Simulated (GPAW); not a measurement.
# Optical spectrum of GaN, level by level

Settings are changed, step by step, from a base run on GaN. The cell comes from an older database entry, whose edges can differ from later determinations, mostly by under a per cent.

Calculated with GPAW 26.7.0; DFT, LDA, plane-wave PAW (GPAW data sets), scalar-relativistic, RPA, optical limit.

The database entry behind the starting cell differs from later determinations by our own check (about 0.3 % short, ideal inner coordinate), so it need not match the best structure at ambient conditions.

**1. Set-up**

The structure is hexagonal, space group P6_3mc (No. 186). The conventional cell has a = 3.180 Å, b = 3.180 Å, c = 5.166 Å, α = 90.00°, β = 90.00°, γ = 120.00°. Nearest to Ga lie 4 N at 1.94 to 1.95 Å. N has 4 Ga at 1.94 to 1.95 Å nearest. Farther neighbours and most contacts between anions are not listed.

As a file:

```cif
data_structure
_symmetry_space_group_name_H-M 'P6_3mc'
_symmetry_Int_Tables_number 186
_cell_length_a 3.1800
_cell_length_b 3.1800
_cell_length_c 5.1660
_cell_angle_alpha 90.000
_cell_angle_beta 90.000
_cell_angle_gamma 120.000
_cell_volume 45.24
loop_
_atom_site_label
_atom_site_type_symbol
_atom_site_symmetry_multiplicity
_atom_site_Wyckoff_symbol
_atom_site_fract_x
_atom_site_fract_y
_atom_site_fract_z
_atom_site_occupancy
Ga1 Ga 2 b 0.66667 0.33333 0.50000 1
N1 N 2 b 0.66667 0.33333 0.87500 1
```

**2. Ground state**

The self-consistent density comes first; it also tells whether there is a gap, which decides the occupations and the need for a Drude term.

This step: DFT, LDA, plane-wave PAW (GPAW data sets), scalar-relativistic, ground state (GPAW 26.7.0).

gs.py

```python
from ase import Atoms
from ase.dft.bandgap import bandgap
from gpaw import GPAW, PW, FermiDirac

atoms = Atoms(['Ga', 'Ga', 'N', 'N'],
              cell=[[3.179999999980, 0.000000000000, 0.000000000000],
                    [-1.589999999990, 2.753960784017, 0.000000000000],
                    [0.000000000000, 0.000000000000, 5.166000000000]],
              scaled_positions=[[0.666666666667, 0.333333333333, 0.500000000000],
                                [0.333333333333, 0.666666666667, 0.000000000000],
                                [0.666666666667, 0.333333333333, 0.875000000000],
                                [0.333333333333, 0.666666666667, 0.375000000000]],
              pbc=[True, True, True])
atoms.calc = GPAW(mode=PW(450), xc='LDA', kpts={'size': (9, 9, 5), 'gamma': True},
                  occupations=FermiDirac(0.05), maxiter=150, txt='gs.txt')
print('energy (eV)', atoms.get_potential_energy())
print('Fermi level (eV)', atoms.calc.get_fermi_level())
print('valence electrons', atoms.calc.get_number_of_electrons())
print('gap (eV)', bandgap(atoms.calc, output=None)[0])
print('direct gap (eV)', bandgap(atoms.calc, direct=True, output=None)[0])
atoms.calc.write('gs.gpw')
```

Started as:

```
$ OMP_NUM_THREADS=1 python gs.py
```

Numbers of over 12 decimals in the logs are rounded to 6 here.

Output:

```text
__  _  _
 | _ |_)|_||  |
 |__||  | ||/\| - 26.7.0

Versions:
  Python: 3.12.14
  ASE:    3.29.0
  Numpy:  2.5.5
  Scipy:  1.18.1
  Libxc:  7.0.0

Input parameters:
  mode=PW(ecut=450.000000),
  kpts=MonkhorstPack(size=(9, 9, 5), gamma=True),
  maxiter=150,
  occupations=Occupations(name='fermi-dirac', width=0.05, fixmagmom=False),
  xc=XC(name='LDA')

Diagonalizing LCAO Hamiltonian
Converting LCAO to pw mode

[...]
|          1 |        -7.391 |     2.000 |
|          2 |        -0.944 |     2.000 |
[...]
|         12 |        16.035 |     0.000 |
|         13 |        16.966 |     0.000 |

Gap: 1.965 eV
Transition (v -> c):
  (s=0, k=0, n=7, [0.00, 0.00, 0.00]) -> (s=0, k=0, n=8, [0.00, 0.00, 0.00])
No difference between direct/indirect transitions

--- standard output ---
energy (eV) -25.542462
Fermi level (eV) 7.160488
valence electrons 16.0
gap (eV) 1.965091
direct gap (eV) 1.965091
[key lines of the parts left out:]
Converged in 9 steps
Free energy:     -25.542462
dipole moment: (-0.000025, -0.000039, -11.593715)  # |e|*Ang
```

Run time: 8.7 s. Hardware: 1 thread of Arm Neoverse V2, shared host; peak memory 0.15 GiB.

This step gave:

| Item | Value |
| --- | --- |
| energy | -25.54 eV |
| Fermi energy | 7.160 eV |
| gap on the k-mesh | 1.965 eV |
| direct gap on the mesh | 1.965 eV |
| electrons | 16 |

There is a gap, 1.97 eV on this mesh (points off the mesh can give less), so no carriers' term is needed.

**3. Bands for the response**

The response needs many more empty bands than the density does.

This step: DFT, LDA, plane-wave PAW (GPAW data sets), scalar-relativistic, bands at fixed density (GPAW 26.7.0).

nscf.py

```python
from ase.dft.bandgap import bandgap
from gpaw import GPAW, FermiDirac

calc = GPAW('gs.gpw').fixed_density(kpts={'size': (12, 12, 6), 'gamma': True}, nbands=38, convergence={'bands': 32},
                                    occupations=FermiDirac(0.001), txt='nscf.txt')
print('gap (eV)', bandgap(calc, output=None)[0])
print('direct gap (eV)', bandgap(calc, direct=True, output=None)[0])
print('top band over the Fermi level (eV)', min(calc.get_eigenvalues(kpt=k)[31] for k in range(len(calc.get_ibz_k_points()))) - calc.get_fermi_level())
calc.write('full.gpw', mode='all')
```

Started as:

```
$ OMP_NUM_THREADS=1 python nscf.py
```

Output:

```text
Diagonalizing LCAO Hamiltonian
Converting LCAO to pw mode
convergence criteria:
- Maximum integral of absolute [eigenst]ate change: 4e-08 eV^2 / valence electron
maximum number of iterations: 150

SCF iterations
|iter     |      energy | eigst |  dens |
|iter:   1||             | +3.11 |       |
|iter:   2||             | +1.40 |       |
|iter:   3||             | +0.13 |       |
[...]
|iter:   8||             | -6.08 |       |
|iter:   9||             | -7.08 |       |
|iter:  10||             | -7.60c|       |
SCF steps: 10
  __  _  _
 | _ |_)|_||  |
 |__||  | ||/\| - 26.7.0

Versions:
  Python: 3.12.14
  ASE:    3.29.0
  Numpy:  2.5.5
  Scipy:  1.18.1
  Libxc:  7.0.0

Input parameters:
  mode=PW(ecut=450.000000),
  convergence={'bands': 32},
  gpts=array([16, 16, 27]),
  kpts=MonkhorstPack(size=(12, 12, 6), gamma=True),
  maxiter=150,
  nbands=38,
  occupations=Occupations(name='fermi-dirac', width=0.001, fixmagmom=False),
  parallel={},
  xc=XC(name='LDA')

--- standard output ---
gap (eV) 1.965091
direct gap (eV) 1.965091
top band over the Fermi level (eV) 27.530179
```

The job ended after 48 s (1 thread; peak memory 0.22 GiB).

**4. Dielectric function, RPA**

Local fields let the induced charge screen the field inside the cell, which as a rule lowers ε, most along directions where the density is uneven.

This step: DFT, LDA, plane-wave PAW (GPAW data sets), scalar-relativistic, RPA, optical limit (GPAW 26.7.0).

df.py

```python
from gpaw.response.df import DielectricFunction

df = DielectricFunction('full.gpw', frequencies={'type': 'nonlinear', 'domega0': 0.03, 'omega2': 8},
                        ecut=50,
                        eta=0.15,
                        nbands=32,
                        txt='df.txt')
for direction in ['x', 'z']:
    df.get_dielectric_function(xc='RPA', direction=direction, filename=f'df_{direction}.csv')
```

Started as:

```
$ OMP_NUM_THREADS=1 python df.py
```

Output:

```text
Using integrator: PointIntegrator
NonLinearFrequencyDescriptor(from 0.000 to 46.548 eV, 456 points)
Nonperiodic BCs:  [False False False]
Using integrator: PointIntegrator
NonLinearFrequencyDescriptor(from 0.000 to 46.548 eV, 456 points)
Nonperiodic BCs:  [False False False]

Calculating chi0 body with:
    Ground state adapter containing:
    Number of spins: 1
    Number of kpoints: 864
    Number of irreducible kpoints: 100
    Number of completely occupied states: 8
    Number of partially occupied states: 8

    Linear response parametrization:
    q_c: [0.0, 0.0, 0.0]
[...]
Calculating chi0 optical extensions with:
    Ground state adapter containing:
    Number of spins: 1
    Number of kpoints: 864
    Number of irreducible kpoints: 100
    Number of completely occupied states: 8
    Number of partially occupied states: 8

    Linear response parametrization:
    Number of frequency points: 456
    Planewave cutoff: 50.0
    Number of bands: 32
    Number of planewaves: 35
    Broadening (eta): 0.15
Integrating chi0 head and wings.

Symmetries of q_c:
    Direct symmetries (Uq -> q): 6
    Indirect symmetries (TUq -> q): 6
In total 12 allowed symmetries.

100 groups of equivalent kpoints. 88.425926% reduction.

Integral kind: spectral function wings
```

Run time: 6.4 s. Hardware: 1 thread; peak memory 0.22 GiB.

Numbers from this step:

```
electronic dielectric constant ε∞, mean over x, y and z (by symmetry where fewer were run) : 5.756
main peak of Im epsilon, first axis                                                        : 6.308 eV
```

The Im ε has structure finer than the step of the table below, so its rows give means over 1 eV, whole bins alone (the curve runs from 0 to 19.9 eV). Peaks (eV: height): E ∥ x 6.3: 8.03, 11.6: 5.29; E ∥ z 2.7: 2.35, 5.8: 10.7, 6.5: 9.06, 7.5: 9.15, 10.8: 6.49.

Values under the direct gap are tails of Lorentzian lines. Table of Im ε by photon energy; means over each step:

```tsv
photon energy (eV)	E ∥ x	E ∥ z
1	0.0677	0.0698
2	0.529	0.579
3	1.54	1.50
4	1.83	2.08
5	3.28	3.06
6	6.70	7.98
7	6.59	7.25
8	6.29	5.52
9	5.09	3.88
10	4.08	3.68
11	4.46	5.89
12	4.65	5.13
13	3.02	2.48
14	2.18	1.88
15	1.48	1.67
16	1.08	1.18
17	0.882	0.757
18	0.577	0.558
19	0.494	0.478
```

**5. Tetrahedron sum**

Another way to do the sum over the zone.

df.py: that of step 4 with these lines changed.

```diff
@@ -6,4 +6,5 @@
                         nbands=32,
+                        integrationmode='tetrahedron integration',
                         txt='df.txt')
-for direction in ['x', 'z']:
+for direction in ['x']:
     df.get_dielectric_function(xc='RPA', direction=direction, filename=f'df_{direction}.csv')
```

Started as:

```
$ OMP_NUM_THREADS=1 python df.py
```

Output:

```text
Using integrator: TetrahedronIntegrator
NonLinearFrequencyDescriptor(from 0.000 to 46.548 eV, 456 points)
Nonperiodic BCs:  [False False False]
Using integrator: TetrahedronIntegrator
NonLinearFrequencyDescriptor(from 0.000 to 46.548 eV, 456 points)
Nonperiodic BCs:  [False False False]

Calculating chi0 body with:
    Ground state adapter containing:
    Number of spins: 1
    Number of kpoints: 864
    Number of irreducible kpoints: 100
    Number of completely occupied states: 8
    Number of partially occupied states: 8

    Linear response parametrization:
[...]
100 groups of equivalent kpoints. 88.425926% reduction.

Calculating chi0 optical extensions with:
    Ground state adapter containing:
    Number of spins: 1
    Number of kpoints: 864
    Number of irreducible kpoints: 100
    Number of completely occupied states: 8
    Number of partially occupied states: 8

    Linear response parametrization:
    Number of frequency points: 456
    Planewave cutoff: 50.0
    Number of bands: 32
    Number of planewaves: 35
    Broadening (eta): 0.15
Integrating chi0 head and wings.

Symmetries of q_c:
    Direct symmetries (Uq -> q): 6
    Indirect symmetries (TUq -> q): 6
In total 12 allowed symmetries.

100 groups of equivalent kpoints. 88.425926% reduction.
```

The job ended after 9.4 s (1 thread; peak memory 0.23 GiB).

Read-outs, printed or worked out from the files:

- electronic dielectric constant ε∞ along x: 5.258
- main peak of Im epsilon, first axis: 6.803 eV

The tetrahedron sum gives smoother curves; where it departs from the point sum, at least one of the two isn't converged on this mesh.

The runs together. The Im ε by photon energy; read off at these points:

```tsv
photon energy (eV)	base run	tetrahedron sum
0.00	0	0
0.50	0.0250	0.0159
1.00	0.0599	0.0343
1.50	0.149	0.0593
2.00	0.827	0.102
2.50	1.02	0.235
3.00	1.14	1.01
3.50	1.47	1.63
4.00	2.23	1.99
4.50	1.86	2.33
5.00	3.65	3.01
5.50	5.03	4.44
5.82	6.75	5.39
6.00	5.87	5.56
6.28	8.02	5.80
6.50	7.27	6.14
6.82	6.43	6.60
7.00	6.64	6.34
7.50	6.51	6.09
8.00	6.70	5.91
8.50	5.75	5.19
8.64	6.13	5.13
9.00	5.15	5.46
9.50	4.63	4.81
10.00	4.02	3.79
10.50	3.78	3.53
11.00	4.21	4.43
11.50	5.25	5.46
11.63	5.29	5.40
12.00	4.72	4.85
12.50	3.89	3.92
13.00	3.00	2.91
13.50	2.18	2.35
14.00	2.33	2.28
14.50	1.89	1.91
15.00	1.43	1.58
15.50	1.40	1.36
16.00	1.02	1.11
16.50	0.979	1.03
17.00	0.923	0.968
17.50	0.663	0.724
18.00	0.576	0.616
18.50	0.496	0.557
19.00	0.481	0.494
19.50	0.484	0.497
```

ε∞ along x goes from 5.71 to 5.26 and the main peak goes from 6.31 to 6.80 eV, at about the same cost with the bands' step included (this step alone took 9.4 s, against 6.4 s). The two runs hold different numbers of directions, so their times don't compare closely.

**6. Bootstrap kernel with scissors of 1 eV**

The bootstrap kernel takes its long-range strength from the dielectric function itself, with no typed parameter.

This step: DFT, LDA, plane-wave PAW (GPAW data sets), scalar-relativistic, linear-response TDDFT with the bootstrap kernel, optical limit (GPAW 26.7.0).

df.py

```python
from gpaw.response.df import DielectricFunction

df = DielectricFunction('full.gpw', frequencies={'type': 'nonlinear', 'domega0': 0.03, 'omega2': 8},
                        ecut=50,
                        eta=0.15,
                        nbands=32,
                        eshift=1,
                        txt='df.txt')
for direction in ['x']:
    df.get_dielectric_function(xc='Bootstrap', direction=direction, filename=f'df_{direction}.csv')
```

Started as:

```
$ OMP_NUM_THREADS=1 python df.py
```

Output:

```text
Using integrator: PointIntegrator
NonLinearFrequencyDescriptor(from 0.000 to 46.548 eV, 456 points)
Nonperiodic BCs:  [False False False]
Using integrator: PointIntegrator
NonLinearFrequencyDescriptor(from 0.000 to 46.548 eV, 456 points)
Nonperiodic BCs:  [False False False]

Calculating chi0 body with:
    Ground state adapter containing:
    Number of spins: 1
    Number of kpoints: 864
    Number of irreducible kpoints: 100
    Number of completely occupied states: 8
    Number of partially occupied states: 8

    Linear response parametrization:
    q_c: [0.0, 0.0, 0.0]
[...]
Calculating chi0 optical extensions with:
    Ground state adapter containing:
    Number of spins: 1
    Number of kpoints: 864
    Number of irreducible kpoints: 100
    Number of completely occupied states: 8
    Number of partially occupied states: 8

    Linear response parametrization:
    Number of frequency points: 456
    Planewave cutoff: 50.0
    Number of bands: 32
    Number of planewaves: 35
    Broadening (eta): 0.15
Integrating chi0 head and wings.

Symmetries of q_c:
    Direct symmetries (Uq -> q): 6
    Indirect symmetries (TUq -> q): 6
In total 12 allowed symmetries.

100 groups of equivalent kpoints. 88.425926% reduction.

Integral kind: spectral function wings
```

Elapsed: 6.3 s, on 1 thread; peak memory 0.22 GiB.

Read-outs, printed or worked out from the files:

```
electronic dielectric constant ε∞ along x : 5.893
main peak of Im epsilon, first axis       : 7.231 eV
```

The Im ε has structure finer than the step of the table below, so its rows give means over 0.5 eV, whole bins alone (the curve runs from 0 to 19.9 eV). Peaks (eV: height): base run 6.28: 8.03, 11.63: 5.29; bootstrap kernel with scissors of 1 eV 4.20: 3.55, 6.71: 10.3, 7.21: 10.5, 12.34: 4.82.

The runs together. Im ε against photon energy; means over each step:

```tsv
photon energy (eV)	base run	bootstrap kernel with scissors of 1 eV
0.5	0.0254	0.0179
1.0	0.0616	0.0385
1.5	0.170	0.0663
2.0	0.620	0.115
2.5	1.05	0.283
3.0	1.46	0.982
3.5	1.60	1.71
4.0	2.00	2.36
4.5	2.02	2.48
5.0	3.41	3.24
5.5	5.09	3.44
6.0	6.53	5.99
6.5	7.20	8.83
7.0	6.65	9.39
7.5	6.59	8.47
8.0	6.49	7.54
8.5	5.71	7.02
9.0	5.04	6.23
9.5	4.40	5.50
10.0	4.00	4.51
10.5	3.87	4.15
11.0	4.39	3.72
11.5	5.19	3.77
12.0	4.66	4.27
12.5	3.88	4.70
13.0	3.05	3.84
13.5	2.22	3.14
14.0	2.27	2.40
14.5	1.85	1.82
15.0	1.43	1.89
15.5	1.35	1.52
16.0	1.03	1.20
16.5	0.965	1.14
17.0	0.911	0.881
17.5	0.687	0.842
18.0	0.579	0.795
18.5	0.500	0.603
19.0	0.490	0.514
19.5	0.488	0.451
```

ε∞ along x goes from 5.71 to 5.89 and the main peak goes from 6.31 to 7.23 eV, at about the same cost with the bands' step included (this step alone took 6.3 s, against 6.4 s). Kernel and scissors change together here, so their effects are mixed. The two runs hold different numbers of directions, so their times don't compare closely.

**7. Broadening, 0.3 eV**

The broadening is typed; it stands in for lifetimes and for the finite mesh, and it sets peak heights.

This step: DFT, LDA, plane-wave PAW (GPAW data sets), scalar-relativistic, RPA, optical limit (GPAW 26.7.0).

df.py

```python
from gpaw.response.df import DielectricFunction

df = DielectricFunction('full.gpw', frequencies={'type': 'nonlinear', 'domega0': 0.03, 'omega2': 8},
                        ecut=50,
                        eta=0.3,
                        nbands=32,
                        txt='df.txt')
for direction in ['x']:
    df.get_dielectric_function(xc='RPA', direction=direction, filename=f'df_{direction}.csv')
```

Started as:

```
$ OMP_NUM_THREADS=1 python df.py
```

Output:

```text
Using integrator: PointIntegrator
NonLinearFrequencyDescriptor(from 0.000 to 46.548 eV, 456 points)
Nonperiodic BCs:  [False False False]
Using integrator: PointIntegrator
NonLinearFrequencyDescriptor(from 0.000 to 46.548 eV, 456 points)
Nonperiodic BCs:  [False False False]

Calculating chi0 body with:
    Ground state adapter containing:
    Number of spins: 1
    Number of kpoints: 864
    Number of irreducible kpoints: 100
    Number of completely occupied states: 8
    Number of partially occupied states: 8

    Linear response parametrization:
    q_c: [0.0, 0.0, 0.0]
[...]
Calculating chi0 optical extensions with:
    Ground state adapter containing:
    Number of spins: 1
    Number of kpoints: 864
    Number of irreducible kpoints: 100
    Number of completely occupied states: 8
    Number of partially occupied states: 8

    Linear response parametrization:
    Number of frequency points: 456
    Planewave cutoff: 50.0
    Number of bands: 32
    Number of planewaves: 35
    Broadening (eta): 0.3
Integrating chi0 head and wings.

Symmetries of q_c:
    Direct symmetries (Uq -> q): 6
    Indirect symmetries (TUq -> q): 6
In total 12 allowed symmetries.

100 groups of equivalent kpoints. 88.425926% reduction.

Integral kind: spectral function wings
```

Run time: 6.3 s. Hardware: 1 thread; peak memory 0.22 GiB.

Numbers from this step:

```
electronic dielectric constant ε∞ along x : 5.704
main peak of Im epsilon, first axis       : 6.356 eV
```

The Im ε has structure finer than the step of the table below, so its rows give means over 1 eV, whole bins alone (the curve runs from 0 to 19.9 eV). Peaks (eV: height): base run 6.3: 8.03, 11.6: 5.29; broadening, 0.3 eV 6.3: 6.86, 11.6: 4.87.

The runs together. Im ε against photon energy; means over each step:

```tsv
photon energy (eV)	base run	broadening, 0.3 eV
1	0.0677	0.129
2	0.529	0.617
3	1.54	1.46
4	1.83	1.95
5	3.28	3.41
6	6.70	6.14
7	6.59	6.40
8	6.29	6.06
9	5.09	4.99
10	4.08	4.11
11	4.46	4.36
12	4.65	4.41
13	3.02	3.03
14	2.18	2.18
15	1.48	1.54
16	1.08	1.13
17	0.882	0.895
18	0.577	0.621
19	0.494	0.519
```

ε∞ along x hardly moves (5.714 to 5.704) and the main peak goes from 6.31 to 6.36 eV, at about the same cost with the bands' step included (this step alone took 6.3 s, against 6.4 s). The two runs hold different numbers of directions, so their times don't compare closely.

**8. Runs side by side**

Times include the step that made the bands; memory is that of the last step alone.

Times are for 1 thread of Arm Neoverse V2, shared host. The runs compared:

```tsv
no.	run	electronic dielectric constant ε∞ along x	main peak of Im epsilon, first axis (eV)	time	memory (GiB)
1	dielectric function, RPA	5.714	6.308	54 s	0.22
2	tetrahedron sum	5.258	6.803	57 s	0.23
3	bootstrap kernel with scissors of 1 eV	5.893	7.231	54 s	0.22
4	broadening, 0.3 eV	5.704	6.356	54 s	0.22
```

**9. What came out**

```yaml
electronic_dielectric_constant_eps_infinity_mean_over_x_y_and_z_by_symmetry_where_fewer_were_run_rpa: 5.76
main_peak_of_im_epsilon_first_axis: 6.31 eV
```

ε∞ moves most in “tetrahedron sum, E ∥ x” (-8 %) and “bootstrap kernel with scissors of 1 eV, E ∥ x” (+3 %). It changes by under 1 % in “broadening, 0.3 eV, E ∥ x”. On the mesh the gap is 1.97 eV and the least direct gap 1.97 eV. Across the runs of step 8 the electronic dielectric constant ε∞ along x runs from 5.26 (tetrahedron sum) to 5.89 (bootstrap kernel with scissors of 1 eV). In the base spectrum excitons and phonon-assisted transitions are missing; LDA gaps are as a rule too small, which pulls the onset down and ε∞ up. Long-range and bootstrap kernels model the attraction of electron and hole only roughly. The sum runs over mesh points, so small or evenly spaced maxima can still be ripples of the mesh.

[Machine, clock and banner lines and Python warnings are left out of the logs.]

[Logs are printed without paths, hosts, clocks, repeated set-up lines and the standing remarks that a program may print on its own settings, such as how far it seeks lower states.]

[Hosts, paths, dates, database ids (printed as entryN), source tags and the programs' standing remarks are cut or masked in the printed files.]
